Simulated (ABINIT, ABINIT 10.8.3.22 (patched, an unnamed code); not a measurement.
## How the form of the self-energy moves the gap of CsI (Pm-3m)

Aim: compare treatments of exchange, screening and correlation for the gap of CsI (Pm-3m).

Calculated with ABINIT 10.8.3.22 (patched build); LDA and many-body steps on it, plane waves.

Report form: the programs' logs are mostly left out.

## 1. Starting point

It takes space group Pm-3m (No. 221, cubic). Conventional cell: a = 4.567 Å, b = 4.567 Å, c = 4.567 Å, α = 90.00°, β = 90.00°, γ = 90.00°. Nearest to Cs lie 8 I at 3.95 Å. I has 8 Cs at 3.95 Å nearest. Farther neighbours and most contacts between anions are not listed.

Coordinates:

```cif
data_structure
_symmetry_space_group_name_H-M 'P 1'
_symmetry_Int_Tables_number 1
_cell_length_a 4.5667
_cell_length_b 4.5667
_cell_length_c 4.5667
_cell_angle_alpha 90.000
_cell_angle_beta 90.000
_cell_angle_gamma 90.000
_cell_volume 95.24
loop_
_atom_site_label
_atom_site_type_symbol
_atom_site_fract_x
_atom_site_fract_y
_atom_site_fract_z
_atom_site_occupancy
Cs1 Cs 0.00000 0.00000 0.00000 1
I2 I 0.50000 0.50000 0.50000 1
```

The cell and positions come from the Crystallography Open Database and are kept as given unless a step says otherwise. Spin-orbit coupling is left out unless a step names it.

## 2. Empty states on the mesh, 2×2×2 mesh, 178 bands

This step: ABINIT 10.8.3.22 (patched build); DFT, LDA, plane waves, norm-conserving pseudopotentials.

The sums over transitions need many empty states on a uniform mesh; this step solves for them.

Input file run.abi:

```
acell 3*1.0 Angstrom
rprim 
  4.566700000000 0.000000000000 0.000000000000
  0.000000000000 4.566700000000 0.000000000000
  0.000000000000 0.000000000000 4.566700000000
ntypat 2
znucl 55 53
natom 2
typat 1 2
xred 
  0.000000000000 0.000000000000 0.000000000000
  0.500000000000 0.500000000000 0.500000000000
pp_dirpath "pseudos"
pseudos "Cs.upf, I.upf"
ecut 31
ngkpt 2 2 2
nshiftk 1
shiftk 0 0 0
kptopt 1
chksymbreak 0
iscf -2
irdden 1
istwfk *1
nband 178
nbdbuf 16
tolwfr 1e-09
nstep 60
prtvol 0
indata_prefix "in"
outdata_prefix "out"
tmpdata_prefix "tmp"
```

Launch:

```console
$ abinit run.abi > log
```

Wall time 2.3 min (1 MPI rank of Arm Neoverse V1, shared host); peak memory 0.14 GiB.

This step gave:

```yaml
gap: 3.524 eV
k_of_the_valence_top: 0.5, 0.5, 0
k_of_the_conduction_bottom: 0, 0, 0
least_direct_gap: 3.612 eV
k_points_computed: 4
lowest_point_of_the_top_converged_band_above_the_valence_top: 71.8971 eV
```

On this mesh the gap is 3.524 eV.

The density comes from a self-consistent run that is not shown.

## 3. Screening, 2×2×2 mesh, 71 bands, screening to 114.3 eV

The RPA dielectric matrix is built and inverted for each q.

This step: RPA screening on LDA, plane waves, norm-conserving pseudopotentials.

run.abi: that of step 2 with these lines changed.

```diff
@@ -20,10 +20,11 @@
 chksymbreak 0
-iscf -2
-irdden 1
 istwfk *1
-nband 178
-nbdbuf 16
-tolwfr 1e-09
-nstep 60
-prtvol 0
+occopt 1
+irdwfk 1
+optdriver 3
+nband 71
+ecuteps 4.2
+inclvkb 2
+awtr 1
+symchi 1
 indata_prefix "in"
```

Launch:

```console
$ abinit run.abi > log
```

Elapsed: 11 s, on 1 MPI rank; peak memory 0.23 GiB.

This step gave:

* ε∞ with local fields, on this mesh, along the program's q direction: 4.196
* the same without local fields: 5.016
* plasma frequency: 15.22 eV
* plane waves in the screening matrix: 251

Local fields lower ε∞ by 16 %. On a Γ-centred mesh this coarse the value itself is usually too large, while a short band sum pulls it down.

## 4. G0W0, Godby-Needs plasmon pole

The self-energy is evaluated for the states that the input lists, and the levels follow from it, in one-shot runs by the linearised quasiparticle equation.

This step: G0W0 on LDA, plane waves, norm-conserving pseudopotentials.

run.abi: that of step 3 with these lines changed.

```diff
@@ -23,8 +23,17 @@
 irdwfk 1
-optdriver 3
+optdriver 4
 nband 71
+gwcalctyp 0
+ecutsigx 31
+symsigma 1
+nkptgw 2
+kptgw 
+  0.5000000000 0.5000000000 0.0000000000
+  0.0000000000 0.0000000000 0.0000000000
+bdgw 
+  6 10
+  6 11
 ecuteps 4.2
-inclvkb 2
-awtr 1
-symchi 1
+irdscr 1
+ppmodel 1
 indata_prefix "in"
```

Launch:

```console
$ abinit run.abi > log
```

The job ended after 15 s (1 MPI rank; peak memory 0.24 GiB).

This step gave:

| Quantity | Value |
| --- | --- |
| G0W0 gap on the points computed | 5.36 eV |
| starting gap on the mesh | 3.524 eV |
| k of the valence top | 0.5, 0.5, 0 |
| k of the conduction bottom | 0, 0, 0 |
| Z at the valence top | 0.8 |
| Z at the conduction bottom | 0.836 |
| least direct G0W0 gap on the computed points | 5.452 eV |

The gap on the mesh goes from 3.52 eV to 5.36 eV, a correction of +1.84 eV.

## 5. G0W0, Hybertsen-Louie plasmon pole

run.abi: that of step 4 with these lines changed.

```diff
@@ -37,3 +37,3 @@
 irdscr 1
-ppmodel 1
+ppmodel 2
 indata_prefix "in"
```

Launch:

```console
$ abinit run.abi > log
```

Elapsed: 15 s, on 1 MPI rank; peak memory 0.24 GiB.

Numbers from this step:

```
G0W0 gap on the points computed              : 5.426 eV
starting gap on the mesh                     : 3.524 eV
k of the valence top                         : 0.5, 0.5, 0
k of the conduction bottom                   : 0, 0, 0
Z at the valence top                         : 0.832
Z at the conduction bottom                   : 0.851
least direct G0W0 gap on the computed points : 5.516 eV
```

Against G0W0 in ABINIT (2×2×2 mesh, 71 bands, screening to 114.3 eV, Godby-Needs plasmon pole), the gap moves by +0.066 eV.

## 6. G0W0, Engel-Farid plasmon pole

run.abi: that of step 5 with these lines changed.

```diff
@@ -37,3 +37,3 @@
 irdscr 1
-ppmodel 2
+ppmodel 4
 indata_prefix "in"
```

Launch:

```console
$ abinit run.abi > log
```

Elapsed: 6.8 s, on 1 MPI rank; peak memory 0.24 GiB.

Numbers from this step:

```yaml
g0w0_gap_on_the_points_computed: 5.375 eV
starting_gap_on_the_mesh: 3.524 eV
k_of_the_valence_top: 0.5, 0.5, 0
k_of_the_conduction_bottom: 0, 0, 0
least_direct_g0w0_gap_on_the_computed_points: 5.469 eV
```

Against G0W0 in ABINIT (2×2×2 mesh, 71 bands, screening to 114.3 eV, Godby-Needs plasmon pole), the gap moves by +0.015 eV.

## 7. One-shot COHSEX

This step: one-shot COHSEX on LDA, plane waves, norm-conserving pseudopotentials.

run.abi: that of step 6 with these lines changed.

```diff
@@ -25,3 +25,3 @@
 nband 71
-gwcalctyp 0
+gwcalctyp 7
 ecutsigx 31
@@ -37,3 +37,2 @@
 irdscr 1
-ppmodel 4
 indata_prefix "in"
```

Launch:

```console
$ abinit run.abi > log
```

It took 3.3 s on 1 MPI rank; peak memory 0.19 GiB.

This step gave:

| Property | Result |
| --- | --- |
| quasiparticle gap on the points computed | 6.406 eV |
| starting gap on the mesh | 3.524 eV |
| k of the valence top | 0.5, 0.5, 0 |
| k of the conduction bottom | 0, 0, 0 |
| least direct quasiparticle gap on the computed points | 6.489 eV |

Against G0W0 in ABINIT (2×2×2 mesh, 71 bands, screening to 114.3 eV, Godby-Needs plasmon pole), the gap moves by +1.046 eV.

## 8. One-shot Hartree-Fock

This step: one-shot Hartree-Fock on LDA, plane waves, norm-conserving pseudopotentials.

run.abi: that of step 7 with these lines changed.

```diff
@@ -24,4 +24,4 @@
 optdriver 4
-nband 71
-gwcalctyp 7
+nband 12
+gwcalctyp 5
 ecutsigx 31
@@ -35,4 +35,4 @@
   6 11
-ecuteps 4.2
-irdscr 1
+ixc_sigma 40
+fftgw 31
 indata_prefix "in"
```

Launch:

```console
$ abinit run.abi > log
```

Wall time 3 s (1 MPI rank); peak memory 0.17 GiB.

This step gave:

| Item | Value |
| --- | --- |
| quasiparticle gap on the points computed | 10.94 eV |
| starting gap on the mesh | 3.524 eV |
| k of the valence top | 0.5, 0.5, 0 |
| k of the conduction bottom | 0, 0, 0 |
| least direct quasiparticle gap on the computed points | 11.01 eV |

Against G0W0 in ABINIT (2×2×2 mesh, 71 bands, screening to 114.3 eV, Godby-Needs plasmon pole), the gap moves by +5.579 eV.

## 9. Screening, 2×2×2 mesh, 71 bands, screening to 114.3 eV

This step: RPA screening on LDA, plane waves, norm-conserving pseudopotentials.

run.abi: that of step 8 with these lines changed.

```diff
@@ -23,16 +23,14 @@
 irdwfk 1
-optdriver 4
-nband 12
-gwcalctyp 5
-ecutsigx 31
-symsigma 1
-nkptgw 2
-kptgw 
-  0.5000000000 0.5000000000 0.0000000000
-  0.0000000000 0.0000000000 0.0000000000
-bdgw 
-  6 10
-  6 11
-ixc_sigma 40
-fftgw 31
+optdriver 3
+nband 71
+ecuteps 4.2
+inclvkb 2
+awtr 1
+symchi 1
+gwcalctyp 2
+nfreqre 16
+freqremax 40 eV
+nfreqim 8
+spmeth 1
+nomegasf 120
 indata_prefix "in"
```

Launch:

```console
$ abinit run.abi > log
```

It took 15 s on 1 MPI rank; peak memory 0.37 GiB.

This step gave:

```yaml
eps_infinity_with_local_fields_on_this_mesh_along_the_program_s_q_direction: 4.203
the_same_without_local_fields: 5.025
plasma_frequency: 15.22 eV
plane_waves_in_the_screening_matrix: 251
```

## 10. G0W0, contour deformation

This step: G0W0 on LDA, plane waves, norm-conserving pseudopotentials.

run.abi: that of step 9 with these lines changed.

```diff
@@ -23,14 +23,16 @@
 irdwfk 1
-optdriver 3
+optdriver 4
 nband 71
+gwcalctyp 2
+ecutsigx 31
+symsigma 1
+nkptgw 2
+kptgw 
+  0.5000000000 0.5000000000 0.0000000000
+  0.0000000000 0.0000000000 0.0000000000
+bdgw 
+  6 10
+  6 11
 ecuteps 4.2
-inclvkb 2
-awtr 1
-symchi 1
-gwcalctyp 2
-nfreqre 16
-freqremax 40 eV
-nfreqim 8
-spmeth 1
-nomegasf 120
+irdscr 1
 indata_prefix "in"
```

Launch:

```console
$ abinit run.abi > log
```

Run time: 9.7 s. Hardware: 1 MPI rank; peak memory 0.34 GiB.

This step gave:

```
G0W0 gap on the points computed              : 5.3 eV
starting gap on the mesh                     : 3.524 eV
k of the valence top                         : 0.5, 0.5, 0
k of the conduction bottom                   : 0, 0, 0
least direct G0W0 gap on the computed points : 5.393 eV
```

Against G0W0 in ABINIT (2×2×2 mesh, 71 bands, screening to 114.3 eV, Godby-Needs plasmon pole), the gap moves by −0.060 eV.

## 11. The runs together

Times are wall times on 1 MPI rank of Arm Neoverse V1, shared host, good to a factor of about two. A run's time includes the screening step that it read.

```
                               run   mesh  bands  screening cutoff (eV)  DFT gap (eV)  gap on the mesh (eV)  direct (eV)  ε∞ used  time
    G0W0, Godby-Needs plasmon pole  2×2×2     71                  114.3         3.524                 5.360        5.452     4.20  26 s
G0W0, Hybertsen-Louie plasmon pole  2×2×2     71                  114.3         3.524                 5.426        5.516     4.20  26 s
    G0W0, Engel-Farid plasmon pole  2×2×2     71                  114.3         3.524                 5.375        5.469     4.20  18 s
                   one-shot COHSEX  2×2×2     71                  114.3         3.524                 6.406        6.489     4.20  15 s
             one-shot Hartree-Fock  2×2×2      -                      -         3.524                10.939       11.008        -   3 s
         G0W0, contour deformation  2×2×2     71                  114.3         3.524                 5.300        5.393     4.20  25 s
```

## 12. Outcome

| Quantity | Value |
| --- | --- |
| G0W0, Godby-Needs plasmon pole | 5.360 eV |
| G0W0, Hybertsen-Louie plasmon pole | 5.426 eV |
| G0W0, Engel-Farid plasmon pole | 5.375 eV |
| one-shot COHSEX | 6.406 eV |
| one-shot Hartree-Fock | 10.939 eV |
| G0W0, contour deformation | 5.300 eV |
| known limits | not at the basis limit; no spin-orbit coupling; coarse k mesh |

What this shows: G0W0, Hybertsen-Louie plasmon pole: +0.066 eV against G0W0, Godby-Needs plasmon pole. G0W0, Engel-Farid plasmon pole: +0.015 eV against G0W0, Godby-Needs plasmon pole. One-shot COHSEX: +1.046 eV against G0W0, Godby-Needs plasmon pole. One-shot Hartree-Fock: +5.579 eV against G0W0, Godby-Needs plasmon pole. G0W0, contour deformation: −0.060 eV against G0W0, Godby-Needs plasmon pole. Bare exchange alone opens the gap to 10.94 eV; against G0W0, correlation takes back 5.58 eV. Static COHSEX lies above G0W0: it lacks the factor Z and overstates the Coulomb hole of the filled states. Bands and cutoff are finite, so the gap is not at the basis limit. The miss can reach some tenths of an eV and take either sign; the mesh is an error of its own. In the G0W0 runs levels were corrected at 2 k points alone, so a gap called «on the mesh» is the least over those, and an edge elsewhere would be missed. The 2×2×2 mesh is coarse for this cell, which bears on the long-range parts of exchange and screening. The many-body steps are scalar-relativistic: spin-orbit coupling is not in them.

[Paths, hosts, dates, memory and timing lines, banners, echoed tables and standing remarks are left out of the program output.]

[Logs are printed without paths, hosts, clocks, repeated set-up lines and the standing remarks that a program may print on its own settings, such as how far it seeks lower states.]

[Runs of the session that timed out or met a known fault of the program may be left out.]

[Hosts, paths, dates, database ids (printed as entryN), source tags and the programs' standing remarks are cut or masked in the printed files.]

[G0W0 gaps are taken among the corrected bands and points alone; a level outside them can change the order at an edge.]

[Where the unnamed code stands beside ABINIT at settings called matched, ABINIT's density can come from a denser mesh and the files from another edition; pairs whose starting gaps differed by over 0.03 eV were left out, so agreement reads better than it is.]
